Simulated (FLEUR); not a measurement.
# CePRuO: which magnetic order is lowest, part 2 of 3

Wanted: the moments of CePRuO and the energy of each order that was tried.

FLEUR MaX-R8.1; PBE with U = 6 eV on Ce f; all-electron FLAPW, Dirac cores, scalar-relativistic bands.

So far, largest spin moment in the muffin-tin sphere (μB): step 2 (run 1 (ferro ++)) 0.985.

### Step 3. Order 2, typed as antiferro +-

Another pattern of signs weighs the neighbour shells otherwise.

inp.xml

```
<?xml version="1.0" encoding="UTF-8" standalone="no"?>
<fleurInput fleurInputVersion="0.39">
   <comment>
      CePRuO
   </comment>
   <calculationSetup>
      <cutoffs Kmax="4.4" Gmax="13.2" GmaxXC="13.2" numbands="0"/>
      <scfLoop itmax="120" minDistance="0.0001" maxIterBroyd="15" imix="Anderson" alpha="0.05" precondParam="0.0" spinf="2.0" sdNocoIR="T"/>
      <coreElectrons ctail="T" frcor="F" kcrel="0" coretail_lmax="0"/>
      <xcFunctional name="pbe" relativisticCorrections="F"/>
      <magnetism jspins="2"/>
      <soc l_soc="F" theta="0.0" phi="0.0" spav="F"/>
      <expertModes spex="0" secvar="F"/>
      <geometryOptimization l_f="F" forcealpha="1.0" forcemix="BFGS" epsdisp="0.00001" epsforce="0.00001"/>
      <ldaU l_linMix="F" mixParam="0.05" spinf="1.0"/>
   </calculationSetup>
   <cell>
      <bzIntegration valenceElectrons="74.0" mode="hist" fermiSmearingEnergy="0.00183747">
         <kPointListSelection listName="default-1"/>
         <xi:include xmlns:xi="http://www.w3.org/2001/XInclude" href="kpts.xml"> </xi:include>
      </bzIntegration>
      <xi:include xmlns:xi="http://www.w3.org/2001/XInclude" href="sym.xml"> </xi:include>
      <bulkLattice scale="1.0">
         <bravaisMatrix>
            <row-1>    7.5983393031681530     0.0000000000000000     0.0000000000000000</row-1>
            <row-2>    0.0000000000000000     7.5983393031681530     0.0000000000000000</row-2>
            <row-3>    0.0000000000000000     0.0000000000000000    15.1541144151058127</row-3>
         </bravaisMatrix>
      </bulkLattice>
   </cell>
   <atomSpecies>
      <species name="Cerium (Ce1.000" element="Ce" atomicNumber="58">
         <mtSphere radius="2.76" gridPoints="913" logIncrement="0.014"/>
         <atomicCutoffs lmax="10" lnonsphr="8"/>
         <electronConfig flipSpins="F">
            <coreConfig>(1s1/2) (2s1/2) (2p1/2) (2p3/2) (3s1/2) (3p1/2) (3p3/2) (4s1/2) (3d3/2) (3d5/2) (4p1/2) (4p3/2) (4d3/2) (4d5/2)</coreConfig>
            <valenceConfig>(5s1/2) (5p1/2) (5p3/2) (6s1/2) (5d3/2) (5d5/2) (4f5/2) (4f7/2)</valenceConfig>
            <stateOccupation state="(5d3/2)" spinUp="0.2" spinDown="0.2"/>
            <stateOccupation state="(5d5/2)" spinUp="0.3" spinDown="0.3"/>
            <stateOccupation state="(4f5/2)" spinUp="0.4285714285714" spinDown="0.0"/>
            <stateOccupation state="(4f7/2)" spinUp="0.5714285714286" spinDown="0.0"/>
         </electronConfig>
         <energyParameters s="6" p="6" d="5" f="4"/>
         <ldaU l="3" U="6.0" J="0.0" l_amf="F"/>
         <lo type="SCLO" l="0" n="5" eDeriv="0"/>
         <lo type="SCLO" l="1" n="5" eDeriv="0"/>
      </species>
      <species name="Cerium (Ce-1.000" element="Ce" atomicNumber="58">
         <mtSphere radius="2.76" gridPoints="913" logIncrement="0.014"/>
         <atomicCutoffs lmax="10" lnonsphr="8"/>
         <electronConfig flipSpins="F">
            <coreConfig>(1s1/2) (2s1/2) (2p1/2) (2p3/2) (3s1/2) (3p1/2) (3p3/2) (4s1/2) (3d3/2) (3d5/2) (4p1/2) (4p3/2) (4d3/2) (4d5/2)</coreConfig>
            <valenceConfig>(5s1/2) (5p1/2) (5p3/2) (6s1/2) (5d3/2) (5d5/2) (4f5/2) (4f7/2)</valenceConfig>
            <stateOccupation state="(5d3/2)" spinUp="0.2" spinDown="0.2"/>
            <stateOccupation state="(5d5/2)" spinUp="0.3" spinDown="0.3"/>
            <stateOccupation state="(4f5/2)" spinUp="0.0" spinDown="0.4285714285714"/>
            <stateOccupation state="(4f7/2)" spinUp="0.0" spinDown="0.5714285714286"/>
         </electronConfig>
         <energyParameters s="6" p="6" d="5" f="4"/>
         <ldaU l="3" U="6.0" J="0.0" l_amf="F"/>
         <lo type="SCLO" l="0" n="5" eDeriv="0"/>
         <lo type="SCLO" l="1" n="5" eDeriv="0"/>
      </species>
      <species name="Phosphorous (P)" element="P" atomicNumber="15">
         <mtSphere radius="1.7" gridPoints="563" logIncrement="0.02"/>
         <atomicCutoffs lmax="6" lnonsphr="4"/>
         <electronConfig flipSpins="F">
            <coreConfig>(1s1/2) (2s1/2) (2p1/2) (2p3/2)</coreConfig>
            <valenceConfig>(3s1/2) (3p1/2) (3p3/2)</valenceConfig>
            <stateOccupation state="(3p1/2)" spinUp="0.500000" spinDown="0.500000"/>
            <stateOccupation state="(3p3/2)" spinUp="1.000000" spinDown="1.000000"/>
         </electronConfig>
         <energyParameters s="3" p="3" d="3" f="4"/>
      </species>
      <species name="Ruthenium (Ru)" element="Ru" atomicNumber="44">
         <mtSphere radius="2.6" gridPoints="859" logIncrement="0.015"/>
         <atomicCutoffs lmax="10" lnonsphr="8"/>
         <electronConfig flipSpins="F">
            <coreConfig>(1s1/2) (2s1/2) (2p1/2) (2p3/2) (3s1/2) (3p1/2) (3p3/2) (4s1/2) (3d3/2) (3d5/2)</coreConfig>
            <valenceConfig>(4p1/2) (4p3/2) (5s1/2) (4d3/2) (4d5/2)</valenceConfig>
            <stateOccupation state="(5s1/2)" spinUp="0.500000" spinDown="0.500000"/>
            <stateOccupation state="(4d3/2)" spinUp="1.400000" spinDown="1.400000"/>
            <stateOccupation state="(4d5/2)" spinUp="2.100000" spinDown="2.100000"/>
         </electronConfig>
         <energyParameters s="5" p="5" d="4" f="4"/>
         <lo type="SCLO" l="1" n="4" eDeriv="0"/>
      </species>
      <species name="Oxygen (O)" element="O" atomicNumber="8">
         <mtSphere radius="1.56" gridPoints="517" logIncrement="0.021"/>
         <atomicCutoffs lmax="6" lnonsphr="4"/>
         <electronConfig flipSpins="F">
            <coreConfig>(1s1/2)</coreConfig>
            <valenceConfig>(2s1/2) (2p1/2) (2p3/2)</valenceConfig>
            <stateOccupation state="(2p1/2)" spinUp="0.666667" spinDown="0.666667"/>
            <stateOccupation state="(2p3/2)" spinUp="1.333333" spinDown="1.333333"/>
         </electronConfig>
         <energyParameters s="2" p="2" d="3" f="4"/>
      </species>
   </atomSpecies>
   <atomGroups>
      <atomGroup species="Cerium (Ce1.000">
         <relPos label="                   1">.0000000000 1.000/2.000 -.1509370000</relPos>
         <force calculate="T" relaxXYZ="TTT"/>
      </atomGroup>
      <atomGroup species="Cerium (Ce-1.000">
         <relPos label="                   2">1.000/2.000 .0000000000 .1509370000</relPos>
         <force calculate="T" relaxXYZ="TTT"/>
      </atomGroup>
      <atomGroup species="Phosphorous (P)">
         <relPos label="                   3">1.000/2.000 .0000000000 -.3529500000</relPos>
         <force calculate="T" relaxXYZ="TTT"/>
      </atomGroup>
      <atomGroup species="Phosphorous (P)">
         <relPos label="                   4">.0000000000 1.000/2.000 .3529500000</relPos>
         <force calculate="T" relaxXYZ="TTT"/>
      </atomGroup>
      <atomGroup species="Ruthenium (Ru)">
         <relPos label="                   5">.0000000000 .0000000000 1.000/2.000</relPos>
         <relPos label="                   6">1.000/2.000 1.000/2.000 1.000/2.000</relPos>
         <force calculate="T" relaxXYZ="TTT"/>
      </atomGroup>
      <atomGroup species="Oxygen (O)">
         <relPos label="                   7">1.000/2.000 1.000/2.000 .0000000000</relPos>
         <relPos label="                   8">.0000000000 .0000000000 .0000000000</relPos>
         <force calculate="T" relaxXYZ="TTT"/>
      </atomGroup>
   </atomGroups>
   <output dos="F" band="F" slice="F">
      <bandDOS minEnergy="-.5*Htr" maxEnergy="0.5*Htr" sigma="0.015" storeEVData="T"/>
      <plotting iplot="0" polar="F">
         <plot TwoD="T" vec1="  1.0  0.0  0.0" vec2="  0.0  1.0  0.0" vec3="  0.0  0.0  1.0" zero="  0.0  0.0  0.0" file="plot"/>
      </plotting>
      <moessbauerParams electricFieldGradient="F" isomerShift="F" coreHyperfine="F" valenceHyperfine="F"/>
   </output>
</fleurInput>
```

crystal.txt

```
CePRuO
&input film=F cartesian=F /
4.02086800000  0.00000000000  0.00000000000
0.00000000000  4.02086800000  0.00000000000
0.00000000000  0.00000000000  8.01921200000
1.8897261246
1.0 1.0 1.0

8
58 0.00000000000  0.50000000000  0.84906300000 : 1.000
58 0.50000000000  0.00000000000  0.15093700000 : -1.000
15 0.50000000000  0.00000000000  0.64705000000
15 0.00000000000  0.50000000000  0.35295000000
44 0.00000000000  0.00000000000  0.50000000000
44 0.50000000000  0.50000000000  0.50000000000
8 0.50000000000  0.50000000000  0.00000000000
8 0.00000000000  0.00000000000  0.00000000000

&kpt div1=8 div2=8 div3=4 gamma=T /
```

On the command line:

```console
> OMP_NUM_THREADS=1 inpgen -f crystal.txt > inpgen.log  # inp.xml is then edited as shown
> OMP_NUM_THREADS=1 mpirun -n 4 fleur_MPI > fleur.log
```

What it wrote:

```text
[banner, memory and clock lines left out]
Welcome to FLEUR        (www.flapw.de)
      MaX-Release 8.1          (www.max-centre.eu)

 ========== k-point set info ==========
 Selected k-point list: default-1
 k-point list type: mesh
 0 x 0 x 0
 Number of k points: 48

 ------------Calculation Setup---------------------------
 Number of PE/node        :            4
 Number of OMP-threads    :            1
 k-points in parallel     :            4
 pe's per k-point         :            1
 No of k-point loops      :           12
 Eigenvalue solver        :       lapack
 Number of basis functions:         1342
 Approximate size of matrices (H+S) per k-point:         0.054 GB
 Iteration:     1   Distance:      26.38943881 me/bohr^3
 Iteration:     2   Distance:      22.67858202 me/bohr^3
 Iteration:     3   Distance:      13.33237646 me/bohr^3
 Iteration:     4   Distance:      11.23396522 me/bohr^3
 Iteration:     5   Distance:       8.65662692 me/bohr^3
 Iteration:     6   Distance:       2.61536863 me/bohr^3
 Iteration:     7   Distance:       1.67012597 me/bohr^3
 Iteration:     8   Distance:       1.26088083 me/bohr^3
 Iteration:     9   Distance:       0.52034284 me/bohr^3
 Iteration:    10   Distance:       0.26867997 me/bohr^3
 Iteration:    11   Distance:       0.17474475 me/bohr^3
 Iteration:    12   Distance:       0.03275377 me/bohr^3
 Iteration:    13   Distance:       0.03403219 me/bohr^3
 Iteration:    14   Distance:       0.01114439 me/bohr^3
 Iteration:    15   Distance:       0.01085253 me/bohr^3
 Iteration:    16   Distance:       0.00923614 me/bohr^3
 Iteration:    17   Distance:       0.00414822 me/bohr^3
 Iteration:    18   Distance:       0.00194523 me/bohr^3
 Iteration:    19   Distance:       0.00112903 me/bohr^3
 Iteration:    20   Distance:       0.00032260 me/bohr^3
 Iteration:    21   Distance:       0.00025962 me/bohr^3
 Iteration:    22   Distance:       0.00013120 me/bohr^3
 Iteration:    23   Distance:       0.00004849 me/bohr^3

 ********************************************************************
 Run finished successfully
 Stop message:
   all done
 ********************************************************************

--- out.xml (last complete iteration) ---
<iteration numberForCurrentRun="   23" overallNumber="   23">
         [... left out ...]
         <bandgap value="0.0046365403" units="eV"/>
         <sumValenceSingleParticleEnergies value="-6.9160337761" units="Htr"/>
         <FermiEnergy value="0.4369068303" units="Htr"/>
         <valenceDensity>
            <mtCharges spin="1">
               <mtCharge atomType="1" total="5.3553089" s="1.0317591" p="2.8754937" d="0.3704582" f="1.0581508"/>
               <mtCharge atomType="2" total="4.3689749" s="1.0303261" p="2.8698966" d="0.3566591" f="0.0925600"/>
               <mtCharge atomType="3" total="0.9374474" s="0.3890803" p="0.5078138" d="0.0375550" f="0.0026480"/>
               <mtCharge atomType="4" total="0.9407000" s="0.3890891" p="0.5114244" d="0.0371961" f="0.0026408"/>
               <mtCharge atomType="5" total="6.7042712" s="0.2110165" p="3.2369690" d="3.2062164" f="0.0379084"/>
               <mtCharge atomType="6" total="2.5344081" s="0.7788822" p="1.7511641" d="0.0037141" f="0.0005423"/>
            </mtCharges>
            <mtCharges spin="2">
               <mtCharge atomType="1" total="4.3689749" s="1.0303261" p="2.8698966" d="0.3566591" f="0.0925600"/>
               <mtCharge atomType="2" total="5.3553089" s="1.0317591" p="2.8754937" d="0.3704582" f="1.0581508"/>
               <mtCharge atomType="3" total="0.9407000" s="0.3890891" p="0.5114244" d="0.0371961" f="0.0026408"/>
               <mtCharge atomType="4" total="0.9374474" s="0.3890803" p="0.5078138" d="0.0375550" f="0.0026480"/>
               <mtCharge atomType="5" total="6.7042712" s="0.2110165" p="3.2369690" d="3.2062164" f="0.0379084"/>
               <mtCharge atomType="6" total="2.5344081" s="0.7788822" p="1.7511641" d="0.0037141" f="0.0005423"/>
            </mtCharges>
            <spinDependentCharge spin="1" total="37.0000000" interstitial="6.9202103" mtSpheres="30.0797897"/>
            <spinDependentCharge spin="2" total="37.0000000" interstitial="6.9202103" mtSpheres="30.0797897"/>
            <totalCharge value="73.9999999999"/>
         </valenceDensity>
         [... left out ...]
         <magneticMomentsInMTSpheres units="muBohr">
            <globalMagMoment atomType="1" vec="0.00000   0.00000   0.98634"/>
            <localMagMoment atomType="1" vec="0.00000   0.00000   0.98634"/>
            <globalMagMoment atomType="2" vec="0.00000   0.00000  -0.98634"/>
            <localMagMoment atomType="2" vec="0.00000   0.00000  -0.98634"/>
            <globalMagMoment atomType="3" vec="0.00000   0.00000  -0.00325"/>
            <localMagMoment atomType="3" vec="0.00000   0.00000  -0.00325"/>
            <globalMagMoment atomType="4" vec="0.00000   0.00000   0.00325"/>
            <localMagMoment atomType="4" vec="0.00000   0.00000   0.00325"/>
            <globalMagMoment atomType="5" vec="0.00000   0.00000   0.00000"/>
            <localMagMoment atomType="5" vec="0.00000   0.00000   0.00000"/>
            <globalMagMoment atomType="6" vec="0.00000   0.00000   0.00000"/>
            <localMagMoment atomType="6" vec="0.00000   0.00000   0.00000"/>
         </magneticMomentsInMTSpheres>
         [... left out ...]
         <totalEnergy value="   -27629.5349601454" units="Htr">
            <sumOfEigenvalues value="   -16763.6546410948">
               <coreElectrons value="-16756.7386073186"/>
               <valenceElectrons value="-6.9160337761"/>
            </sumOfEigenvalues>
            <densityCoulombPotentialIntegral value="-45074.3379695577"/>
            <densityEffectivePotentialIntegral value="-46055.3722157304"/>
            <chargeDenXCDenIntegral value="-752.2835533404"/>
            <FockExchangeEnergyValence value="0.0000000000"/>
            <FockExchangeEnergyCore value="0.0000000000"/>
         [... left out ...]
            <dftUCorrection value="-0.2083498648"/>
            <tkbTimesEntropy value="0.0008145443"/>
            <freeEnergy value="-27629.5357746897"/>
            <extrapolationTo0K value="-27629.5353674176"/>
         </totalEnergy>
         [... left out ...]
         <ldaUDensityMatrixConvergence>
            <distance spin="1" distance="0.000001"/>
            <distance spin="2" distance="0.000001"/>
         </ldaUDensityMatrixConvergence>
         <densityConvergence units="me/bohr^3">
            <chargeDensity spin="1" distance="0.0000292121"/>
            <chargeDensity spin="2" distance="0.0000292121"/>
            <overallChargeDensity distance="0.0000325966"/>
            <spinDensity distance="0.0000484855"/>
         </densityConvergence>
      </iteration>
```

Run time: 10 min. Hardware: 4 MPI ranks of Intel Xeon 6975P-C (Granite Rapids), shared host; peak memory 0.92 GiB; 42 min of CPU time.

Spin moment in the muffin-tin sphere by atom:

```csv
atom,spin moment in the muffin-tin sphere (μB)
Ce1,0.986
Ce2,-0.986
P3,-0.003
P4,0.003
Ru5,0.000
Ru6,0.000
O7,0.000
O8,0.000
```

This step gave:

```
free energy                                                       : -751837.9698 eV
program's band gap on this mesh (in a metal only a level spacing) : 0.004637 eV
magnetization                                                     : 0 μB
final state                                                       : antiferromagnetic
```

It lies 0.534 meV a seeded atom under the first start, and its largest moment is 0.986 μB against 0.985 μB.

### Step 4. Ranking

Free energies are divided by the number of seeded atoms.

Orders:

| start | final state | typed order kept | energy over the lowest (meV a seeded atom) | largest sphere moment (μB) | net moment (μB a primitive cell) | mesh matched | CPU time (s) |
| --- | --- | --- | --- | --- | --- | --- | --- |
| ferro ++ | ferromagnetic | yes | 0.5343 | 0.9854 | 1.993 | yes | 1182 |
| antiferro +- | antiferromagnetic | yes | 0 | 0.9863 | 0 | yes | 2515 |

[end of part 2 of 3]

[Logs and program files are shortened in this print: banners, set-up blocks, solver, clock and traceback lines can be left out without a mark of their own.]

[Logs are printed without paths, hosts, clocks, repeated set-up lines and the standing remarks that a program may print on its own settings, such as how far it seeks lower states.]

[Hosts, paths, dates, database ids (printed as entryN), source tags and the programs' standing remarks are cut or masked in the printed files.]

[Where a cell is said to come from a database of computed structures, the database is the Materials Project.]
